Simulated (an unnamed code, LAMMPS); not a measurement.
## A ladder of settings on aqueous Rb+ and HSO4-, 2.2 mol of salt per kg of water at 360 K (82 atoms)

One fixed geometry of aqueous Rb+ and HSO4-, 2.2 mol of salt per kg of water at 360 K (82 atoms) is solved on a ladder of settings. A setting counts as converged where the r.m.s. difference of forces stays under 1 % of the r.m.s. force.

Method: Kohn-Sham DFT, PBE+D4, PAW (set soft_2), plane waves, in the unnamed code.

### 1. Starting point

The cell holds 82 atoms: 29 O, 1 S, 51 H and 1 Rb. Its edges and angles: a = 9.411 Å, b = 9.411 Å, c = 9.411 Å, α = 90.0°, β = 90.0°, γ = 90.0°. 25 H2O, 1 Rb+, 1 HSO4- placed at random, at 1.26 g/cm³; overlaps pushed apart, then 10 ps at 420 K with Joung-Cheatham ions (J. Phys. Chem. B 112, 9020 (2008)); MMFF94 bonds, angles, torsions, charges and radii (Halgren, J. Comput. Chem. 17, 490 (1996)) in harmonic and 12-6 forms; SPC/E water (Berendsen, Grigera and Straatsma, J. Phys. Chem. 91, 6269 (1987)). Snapshot after 20 ps at 360 K and fixed volume.

Before any run, some limits are plain. The network of contacts between molecules at the start is that of the classical potential that made the cell, and needn't be the one that DFT or experiment would give. The concentration wasn't checked against solubility and may exceed it. The density was typed from a rule of thumb and may lie off the real one at this temperature. Only the Γ point is sampled in the main run, in a cell whose shortest periodic width is 9 Å.

### 2. Making the structure

A classical potential supplies the starting structure, since it reaches far longer times than DFT.

This step: classical MD, Joung-Cheatham ions (J. Phys. Chem. B 112, 9020 (2008)); MMFF94 bonds, angles, torsions, charges and radii (Halgren, J. Comput. Chem. 17, 490 (1996)) in harmonic and 12-6 forms; SPC/E water (Berendsen, Grigera and Straatsma, J. Phys. Chem. 91, 6269 (1987)) (LAMMPS 22 Jul 2025 - Update 4).

in.lmp

```
# aqueous Rb+ and HSO4-, 2.2 mol of salt per kg of water
units real
atom_style full
boundary p p p
bond_style harmonic
angle_style harmonic
dihedral_style opls
improper_style harmonic
special_bonds lj 0 0 0.5 coul 0 0 0.75
read_data data.lmp
neigh_modify delay 0 every 1 check yes one 4000
comm_modify cutoff 12.0
timestep 0.5
thermo_style custom step time temp pe press density
thermo_modify norm yes
# push overlapping molecules apart
pair_style soft 2.6
pair_coeff * * 0.0
variable a equal ramp(1,60)
fix ad all adapt 1 pair soft a * * v_a
velocity all create 420 615891 mom yes dist gaussian
fix lim all nve/limit 0.03
fix lan all langevin 420 420 50 615892 zero yes
thermo 1000
run 3000 post no
unfix ad
pair_style lj/cut/coul/long 8.5
pair_modify mix arithmetic tail yes
pair_coeff 1 1 0.0763 3.0430   # O
pair_coeff 2 2 0.2681 3.4180   # S
pair_coeff 3 3 0.0763 3.0960   # O
pair_coeff 4 4 0.0100 1.2000   # H
pair_coeff 5 5 0.1553 3.1660   # O
pair_coeff 6 6 0.0000 1.0000   # H
# [... 20 lines left out ...]
compute msd all msd com yes
thermo 5000
fix md all nvt temp 360 360 100
run 20000 post no
print "== T360: mean square displacement over the hold $(c_msd[4]:%.2f) A^2"
unfix md
uncompute msd
write_dump all custom T360.dump id type xs ys zs modify sort id
```

Run with:

```
lmp -in in.lmp -log none -nocite
```

Numbers of over 12 decimals in the logs are rounded to 6 here.

What it wrote:

```text
LAMMPS (22 Jul 2025 - Update 4)
Reading data file ...
  orthogonal box = (0 0 0) to (9.41076 9.41076 9.41076)
  82 atoms
  orthogonal box = (0 0 0) to (9.41076 9.41076 9.41076)
  55 bonds
  32 angles
  3 dihedrals
WARNING: Bond/angle/dihedral extent > half of periodic box length
   Step          Time           Temp          PotEng         Press         Density
         0   0              420            0.44852749     9969.5517      1.260999
      1000   500            401.4748       1.1813613      34736.566      1.260999
      2000   1000           424.46516      0.85416916     46841.462      1.260999
[... 46 lines left out ...]
WARNING: Bond/angle/dihedral extent > half of periodic box length
   Step          Time           Temp          PotEng         Press         Density
[... 2 lines left out ...]
     25000   24000          311.27855     -6.5275265     -1694.1556      1.260999
     30000   29000          328.92437     -6.5010507      3984.703       1.260999
     35000   34000          348.08974     -6.5311121      3194.1966      1.260999
     37000   36000          395.76061     -6.5324278      3452.7304      1.260999
WARNING: Bond/angle/dihedral extent > half of periodic box length
== T360: mean square displacement over the hold 50.38 A^2
```

The input also reads data.lmp (atoms, bonds and types; not printed here).

### 3. Plane-wave single point

The first run fixes the reference, at a cutoff of 420 eV.

input.yaml

```yaml
crystal:
  lattice:
    - [9.41076, 0.0, 0.0]
    - [0.0, 9.41076, 0.0]
    - [0.0, 0.0, 9.41076]
  atoms:
    - { symbol: O, position: [0.45015, 0.55545, 0.76148] }
    - { symbol: S, position: [0.37481, 0.42905, 0.6952] }
    - { symbol: O, position: [0.42969, 0.42006, 0.55535] }
    - { symbol: O, position: [0.40602, 0.30967, 0.78596] }
    - { symbol: O, position: [0.22669, 0.46744, 0.6999] }
    - { symbol: H, position: [0.37147, 0.62266, 0.78812] }
    - { symbol: O, position: [0.65051, 0.65063, 0.26211] }
    - { symbol: H, position: [0.73524, 0.59201, 0.28812] }
    - { symbol: H, position: [0.59045, 0.5972, 0.19262] }
    - { symbol: O, position: [0.59642, 0.97026, 0.98026] }
    - { symbol: H, position: [0.59831, 0.01832, 0.8855] }
    - { symbol: H, position: [0.66428, 0.88849, 0.97986] }
    - { symbol: O, position: [0.02574, 0.39408, 0.51726] }
    - { symbol: H, position: [0.10015, 0.43164, 0.58318] }
    - { symbol: H, position: [0.94122, 0.36265, 0.57348] }
    - { symbol: O, position: [0.12549, 0.72578, 0.04041] }
    - { symbol: H, position: [0.14652, 0.64587, 0.10722] }
    - { symbol: H, position: [0.20569, 0.73638, 0.97151] }
    - { symbol: O, position: [0.39326, 0.08064, 0.17573] }
    - { symbol: H, position: [0.47841, 0.04454, 0.12339] }
    - { symbol: H, position: [0.42477, 0.14176, 0.25674] }
    - { symbol: O, position: [0.81155, 0.31669, 0.71133] }
    - { symbol: H, position: [0.71027, 0.32976, 0.7407] }
    - { symbol: H, position: [0.87253, 0.38747, 0.76195] }
    - { symbol: O, position: [0.80866, 0.40054, 0.31534] }
    - { symbol: H, position: [0.87449, 0.40457, 0.39866] }
    - { symbol: H, position: [0.83077, 0.31462, 0.25686] }
    - { symbol: O, position: [0.51932, 0.26094, 0.35269] }
    - { symbol: H, position: [0.58929, 0.31639, 0.29506] }
    - { symbol: H, position: [0.4779, 0.32352, 0.42792] }
    - { symbol: O, position: [0.09633, 0.24946, 0.987] }
    - { symbol: H, position: [0.04227, 0.2531, 0.89559] }
    - { symbol: H, position: [0.17196, 0.1751, 0.98048] }
    - { symbol: O, position: [0.89701, 0.85247, 0.94092] }
    - { symbol: H, position: [0.9143, 0.93772, 0.87989] }
    - { symbol: H, position: [0.98692, 0.79656, 0.94996] }
    - { symbol: O, position: [0.642, 0.78384, 0.63979] }
    - { symbol: H, position: [0.62234, 0.67947, 0.64322] }
    - { symbol: H, position: [0.5801, 0.82914, 0.56626] }
    - { symbol: O, position: [0.33997, 0.80706, 0.85715] }
    - { symbol: H, position: [0.44459, 0.81293, 0.8748] }
    - { symbol: H, position: [0.30158, 0.90448, 0.83906] }
    - { symbol: O, position: [0.58218, 0.09445, 0.7282] }
    - { symbol: H, position: [0.52801, 0.18323, 0.74998] }
    - { symbol: H, position: [0.60134, 0.08937, 0.6238] }
    - { symbol: O, position: [0.22709, 0.44502, 0.21111] }
    - { symbol: H, position: [0.16555, 0.39638, 0.13942] }
    - { symbol: H, position: [0.21938, 0.39468, 0.30438] }
    - { symbol: O, position: [0.85957, 0.87785, 0.24636] }
    - { symbol: H, position: [0.76343, 0.84272, 0.27492] }
    - { symbol: H, position: [0.87706, 0.85412, 0.14427] }
    - { symbol: O, position: [0.23306, 0.17376, 0.48406] }
    - { symbol: H, position: [0.161, 0.22256, 0.54502] }
    - { symbol: H, position: [0.32977, 0.21185, 0.50615] }
    - { symbol: O, position: [0.83176, 0.1776, 0.14787] }
    - { symbol: H, position: [0.77108, 0.11282, 0.08945] }
    - { symbol: H, position: [0.90548, 0.22251, 0.08591] }
    - { symbol: O, position: [0.93766, 0.54712, 0.81671] }
    - { symbol: H, position: [0.93812, 0.64212, 0.86432] }
    - { symbol: H, position: [0.03092, 0.53131, 0.76829] }
    - { symbol: O, position: [0.9068, 0.86111, 0.53328] }
    - { symbol: H, position: [0.82377, 0.80737, 0.57213] }
    - { symbol: H, position: [0.88185, 0.90075, 0.4379] }
    - { symbol: O, position: [0.12709, 0.69576, 0.37868] }
    - { symbol: H, position: [0.096, 0.59427, 0.37389] }
    - { symbol: H, position: [0.08879, 0.7404, 0.46718] }
    - { symbol: O, position: [0.50012, 0.46328, 0.06869] }
    - { symbol: H, position: [0.49088, 0.43849, 0.96577] }
    - { symbol: H, position: [0.41157, 0.43481, 0.12007] }
    - { symbol: O, position: [0.60437, 0.98624, 0.41099] }
    - { symbol: H, position: [0.59248, 0.08882, 0.38594] }
    - { symbol: H, position: [0.51865, 0.93192, 0.3795] }
    - { symbol: O, position: [0.39696, 0.7599, 0.32014] }
    - { symbol: H, position: [0.4849, 0.70331, 0.30127] }
    - { symbol: H, position: [0.31542, 0.69397, 0.33731] }
    - { symbol: O, position: [0.29274, 0.07943, 0.87809] }
    - { symbol: H, position: [0.34157, 0.15477, 0.82124] }
    - { symbol: H, position: [0.33364, 0.07693, 0.97613] }
    - { symbol: O, position: [0.95699, 0.06009, 0.75182] }
    - { symbol: H, position: [0.90458, 0.15119, 0.73615] }
    - { symbol: H, position: [0.93651, 0.99324, 0.6718] }
    - { symbol: Rb, position: [0.14949, 0.96446, 0.27278] }
kpoints:
  mp_grid: { grid: [1, 1, 1] }
hamiltonian:
  xc: pbe
  dispersion: d4
scf:
  occupations: { method: fixed }
output:
  forces: true
  stress: true
  populations: true
  dos:
    method: { smearing: { sigma: 0.15 } }
    de: 0.1
    projected: { site_lists: { H: [H], O: [O], Rb: [Rb], S: [S] } }
  eigenvalues: true
  write_density: true
  write_potential: true
  volumetric_format: npy
  elf: true
```

Run with:

```
dft run input.yaml --threads 4 --pin off --max-ram 8192MiB --backend cpu --events-out ev --progress --plain --runs-dir out
```

What it wrote:

```text
Engine: dft, aarch64-unknown-linux-gnu
Pseudopotentials: kind: paw
Pseudopotential: O, paw, valence charge 6, recommended cutoff 420 eV (normal), O.paw
Pseudopotential: S, paw, valence charge 6, recommended cutoff 420 eV (normal), S.paw
Pseudopotential: H, paw, valence charge 1, recommended cutoff 420 eV (normal), H.paw
Pseudopotential: Rb, paw, valence charge 9, recommended cutoff 420 eV (normal), Rb.paw
Functional definition: PBE
  parameter kappa = 0.804
  parameter beta = 0.066725
  exchange = pbe_x(kappa = kappa, mu = beta*pi^2/3)
  correlation = pbe_c(beta = beta)
Crystal: 82 atoms, lattice volume = 833.440 Å³
Basis set: ecut = 420 eV, 16279 PW (Γ), exchange–correlation on 128×128×128 points (8 copies of the dense FFT grid, shifted against one another)
Bands: 202, of which v1, the nominal top of the filled ones, is band 120 counted from 1 (119 counted from 0)
Symmetry: 1 space group operations
Space group: P1 (ITA 1), of the structure as read, at distance tolerance 9.4e-5 Å
k-points: 1
Non-local potential: O, projectors of the file, l = 0: 2, l = 1: 2, l = 2: 1
Non-local potential: S, projectors of the file, l = 0: 2, l = 1: 2, l = 2: 2
Non-local potential: H, projectors of the file, l = 0: 2, l = 1: 1
Non-local potential: Rb, projectors of the file, l = 0: 3, l = 1: 2, l = 2: 2
PAW form: soft (Blöchl's): semilocal exchange-correlation on the pseudo side does not see the compensation charge
PAW one-centre angular grid: O, 110 points (default); XC on 64 Gauss nodes
PAW one-centre angular grid: S, 110 points (default); XC on 64 Gauss nodes
PAW one-centre angular grid: H, 110 points (default); XC on 64 Gauss nodes
PAW one-centre angular grid: Rb, 110 points (default); XC on 64 Gauss nodes
Initial density: superposition of atomic densities (neutral atoms: chi_scale 0, normalization atom), corrected by the library's trained network
Initial wavefunctions: pseudopotential atomic-orbital guess
Functional: x = pbe(κ = 0.804, μ = 0.219515), c = pbe(β = 0.066725)
SCF iter   1: F=—  HF=-21445.882880 eV  |F-HF|=—  |Δ(HF+E_count)|=         —  Δρ=3.31e-3  dr2=1.33e-1  ethr=1.77e-3  ⟨swp⟩=5.0  Hψ=789  notcnv=0  defer=75
preconditioner: auto → Resta (q_TF=auto, 2.217 Å⁻¹)  ε∞=2.3  [insulator: Δε(μ)=4.359 eV  Ē_g=17.515 eV  n_scr=170 (ndim 8)  ℏωp=19.8 eV  f_vac=0.250  ε∞_Penn≈2.3]
SCF iter   2: F=—  HF=-21445.819759 eV  |F-HF|=—  |Δ(HF+E_count)|=   6.31e-2  Δρ=1.72e-3  dr2=2.75e-2  ethr=5.55e-5  ⟨swp⟩=2.0  Hψ=325  notcnv=0  defer=80
SCF iter   3: F=—  HF=-21445.807054 eV  |F-HF|=—  |Δ(HF+E_count)|=   1.27e-2  Δρ=7.30e-4  dr2=7.61e-3  ethr=1.14e-5  ⟨swp⟩=2.0  Hψ=247  notcnv=0  defer=80
SCF iter   4: F=—  HF=-21445.804322 eV  |F-HF|=—  |Δ(HF+E_count)|=   2.73e-3  Δρ=2.76e-4  dr2=6.88e-4  ethr=3.17e-6  ⟨swp⟩=2.0  Hψ=247  notcnv=0  defer=80
SCF iter   5: F=—  HF=-21445.804217 eV  |F-HF|=—  |Δ(HF+E_count)|=   1.05e-4  Δρ=1.30e-4  dr2=1.22e-4  ethr=2.87e-7  ⟨swp⟩=3.0  Hψ=285  notcnv=0  defer=80
SCF iter   6: F=—  HF=-21445.804211 eV  |F-HF|=—  |Δ(HF+E_count)|=   6.38e-6  Δρ=5.05e-5  dr2=1.72e-5  ethr=5.08e-8  ⟨swp⟩=2.0  Hψ=247  notcnv=0  defer=77
SCF iter   7: F=—  HF=-21445.805269 eV  |F-HF|=—  |Δ(HF+E_count)|=   1.06e-3  Δρ=1.44e-5  dr2=1.42e-6  ethr=7.18e-9  ⟨swp⟩=2.0  Hψ=322  notcnv=0  defer=75
SCF iter   8: F=—  HF=-21445.805270 eV  |F-HF|=—  |Δ(HF+E_count)|=   7.77e-7  Δρ=7.95e-6  dr2=4.70e-7  ethr=5.90e-10  ⟨swp⟩=3.0  Hψ=289  notcnv=0  defer=75
SCF iter   9: F=-21445.805270 eV  HF=-21445.805270 eV  |F-HF|=9.02e-9  |Δ(HF+E_count)|=   4.57e-8  Δρ=1.71e-6  dr2=2.11e-8  ethr=4.17e-11  ⟨swp⟩=21.0  Hψ=2172  notcnv=0
SCF 1 converged in 9 iterations: F = -21445.805270 eV  dr2 = 2.11e-8
  greatest PAW one-centre occupation: 0.973 electrons in one spin orbital (limit 2), on the Rb atom at site 81 (counted from 0), in its partial waves of l = 0
WARN: The input density's exchange-correlation potential varies sharply where the density is thin. Do not read a vacuum level from v_tot or v_xc, or from such a field of the output density. On a cell that repeats whose density bears no net charge and no dipole along the vacuum's axis use v_es (v_loc + v_h of the components); [...]
SCF converged after 9 iterations
Free energy (F): -21445.805270 eV
Harris-Foulkes:  -21445.805270 eV  (|F-HF|=9.02e-9)
Internal energy: -21445.805270 eV  (E = F + TS)
E sigma→0 (E₀):  -21445.805270 eV
Fermi energy:    -1.529260 eV
--- Per-component energies (eV) ---
  E_band       = -2214.268323
  E_kinetic    = 6088.048443
  E_local      = -18973.768609  (includes V_loc(G=0)·N_el)
  E_nonlocal   = 1680.383630
  E_hartree    = 6819.432542
  E_xc         = -2804.280722
  E_vxc        = -3517.146903  (∫ρ·V_xc dr)
  E_paw        = -7846.110403  (= ΣΔE_a)
  E_vpaw       = -1130.665910  (= ΣTr[D̂ρ^β])
  E_aug_tail   = 0.013705  (compensation charges beyond the density's cutoff)
  E_ewald      = -6406.527123
  E_disp       = -2.996733  (pairwise vdW)
  E_smearing   = -0.000000  (= −TS)
  E_closure    = -0.000000  (closes the sum)
  Σ components = -21445.805270   (vs F -21445.805270, Δ=0.00e0)
--- Forces (eV/Å), atoms counted from 1 ---
  atom   1  O      0.79801160     2.27373344     1.42568714
  atom   2  S     -1.50030018     0.11801108     0.05804639
  atom   3  O      1.10700962    -0.54017592    -2.52647392
  atom   4  O      0.99601604    -1.31847591     1.00041040
  atom   5  O     -2.16157027     0.30223319     0.11491254
  atom   6  H      0.73560277     0.63609114     0.09699605
  atom   7  O      0.08017734    -0.19163017    -0.26683453
  atom   8  H     -1.07756464    -0.16706970    -0.51006400
  atom   9  H      1.15123427    -0.15853487     0.10864925
  atom  10  O      0.50052997    -0.59902699     0.32352316
  atom  11  H      0.34926875    -0.65483683     0.04868083
  atom  12  H     -0.47419726     1.10294618    -0.25116927
  atom  13  O     -0.31273076    -0.25952284     0.36405458
  atom  14  H     -0.49622147    -0.17531451    -0.18635995
[...]
atom  81  H     -0.06041606     0.47186281    -0.04183273
  atom  82  Rb    -0.14720322     0.08929639    -0.11457241
  max |Σ_I F_I| component: 2.60e-5 eV/Å
--- Stress (GPa, compression-positive) ---
       -1.308528       0.066664       0.001971
        0.066664      -0.402733       0.061658
        0.001972       0.061658      -1.188957
  P = ⅓ Tr σ = -0.9667 GPa (-9.667 kbar)
--- Band table (eV) ---
  k-point 0: bands = ["-26.1488", "-25.3631", "-22.3650", "-21.7597", [... 186 levels ...], "10.9320", "10.9932", "11.0242", "11.0501", "11.1888", "11.3059", "11.3334", "11.3896", "11.4612", "11.5344", "11.6003", "11.6854"]
--- Löwdin populations: 82 sites ---
  site symbol       q [e]
     0      O      6.6540
     1      S      3.4369
     2      O      6.7523
[...]
81     Rb      8.1199
  spilling = 0.011851 (of n_electrons = 240.000000)
```

Elapsed: 23 s, on 4 threads of Arm Neoverse N1, shared host; peak memory 0.84 GiB; 55 s of CPU time.

In the SCF lines HF is the Harris–Foulkes energy and dr2 the Hartree energy of the density residual, in eV; the loop may stop once dr2 is under the threshold and the program's other checks hold. Hψ counts applications of the Hamiltonian.

The program notes that the exchange-correlation potential is rough where the density is thin.

The run gave:

| Property | Result |
| --- | --- |
| free energy | -21445.8053 eV |
| free energy per atom | -261.5342 eV/atom |
| SCF cycles | 9 |
| pressure | -0.9667 GPa |
| r.m.s. force component | 0.6477 eV/Å |
| longest force | 2.811 eV/Å |
| Fermi energy | -1.529 eV |
| gap (highest filled to lowest empty level) | 4.13 eV |
| spilling of the projection | 0.01185 |

The r.m.s. force component of 0.65 eV/Å and the pressure of -0.97 GPa set the scale for the differences below.

### 4. K-mesh 2×2×2

Large cells are often run on few k-points; this run checks whether the reference had enough.

input.yaml, the sections that differ from step 3:

```yaml
kpoints:
  mp_grid: { grid: [2, 2, 2] }
output:
  forces: true
  stress: true
  populations: true
  dos:
    method: { smearing: { sigma: 0.1 } }
    de: 0.1
    projected: { site_lists: { H: [H], O: [O], Rb: [Rb], S: [S] } }
  eigenvalues: true
# crystal, hamiltonian, scf: as in step 3
```

What it wrote:

```text
[...]
Crystal: 82 atoms, lattice volume = 833.440 Å³
Basis set: ecut = 420 eV, 16279 PW (Γ), exchange–correlation on 128×128×128 points (8 copies of the dense FFT grid, shifted against one another)
Bands: 202, of which v1, the nominal top of the filled ones, is band 120 counted from 1 (119 counted from 0)
Symmetry: 1 space group operations
[...]
k-points: 8
[...]
SCF iter   1: F=—  HF=-21445.973714 eV  |F-HF|=—  |Δ(HF+E_count)|=         —  Δρ=3.27e-3  dr2=1.28e-1  ethr=1.77e-3  ⟨swp⟩=4.8  Hψ=6066  notcnv=0  defer=633
[...]
SCF iter   8: F=—  HF=-21445.893706 eV  |F-HF|=—  |Δ(HF+E_count)|=   7.74e-7  Δρ=9.00e-6  dr2=6.00e-7  ethr=6.09e-10  ⟨swp⟩=3.0  Hψ=2259  notcnv=0  defer=614
SCF iter   9: F=-21445.893706 eV  HF=-21445.893706 eV  |F-HF|=9.17e-9  |Δ(HF+E_count)|=   7.75e-8  Δρ=1.79e-6  dr2=2.55e-8  ethr=4.17e-11  ⟨swp⟩=17.0  Hψ=12834  notcnv=0
SCF 1 converged in 9 iterations: F = -21445.893706 eV  dr2 = 2.55e-8
[...]
SCF converged after 9 iterations
Free energy (F): -21445.893706 eV
[...]
Internal energy: -21445.893706 eV  (E = F + TS)
E sigma→0 (E₀):  -21445.893706 eV
Fermi energy:    -1.537072 eV
[...]
Σ components = -21445.893706   (vs F -21445.893706, Δ=0.00e0)
--- Forces (eV/Å), atoms counted from 1 ---
  atom   1  O      0.80388511     2.25651843     1.43938346
  atom   2  S     -1.49189547     0.13018680     0.04346565
  atom   3  O      1.10626537    -0.54100226    -2.54127112
  atom   4  O      0.99626276    -1.34323115     1.03018219
[...]
atom  82  Rb    -0.14762579     0.08890452    -0.11278122
  max |Σ_I F_I| component: 2.52e-5 eV/Å
--- Stress (GPa, compression-positive) ---
       -1.317723       0.064021       0.004231
        0.064021      -0.421171       0.060924
        0.004231       0.060924      -1.216288
  P = ⅓ Tr σ = -0.9851 GPa (-9.851 kbar)
--- Band table (eV; the first three rows and the last of 8) ---
[...]
--- Löwdin populations: 82 sites ---
  site symbol       q [e]
     0      O      6.6536
     1      S      3.4374
     2      O      6.7524
[...]
81     Rb      8.1273
  spilling = 0.011843 (of n_electrons = 240.000000)
```

Run time: 1.8 min. Hardware: 4 threads; peak memory 3.5 GiB; 6 min of CPU time.

Forces differ from the reference by 7.0 meV/Å r.m.s., 1.1 % of their size, over a tolerance of 1 %; the energy by -1.1 meV/atom and the gap by +0.0069 eV. It took 1.8 min and 9 cycles; the reference's time can't be set against it, since the two runs asked for unlike analyses. This is the tighter run, so the reference isn't converged in this setting (nor is this run shown to be).

(Part 1 of 3 ends here.)

[Logs are printed without paths, hosts, clocks, repeated set-up lines and the standing remarks that a program may print on its own settings, such as how far it seeks lower states.]

[Hosts, paths, dates, database ids (printed as entryN), source tags and the programs' standing remarks are cut or masked in the printed files.]

[The MMFF94 radii named for the starting cell were scaled by 0.96; in molecules described by MMFF94, hydrogen bound to N, O or S took a small fixed 12-6 site in their place.]
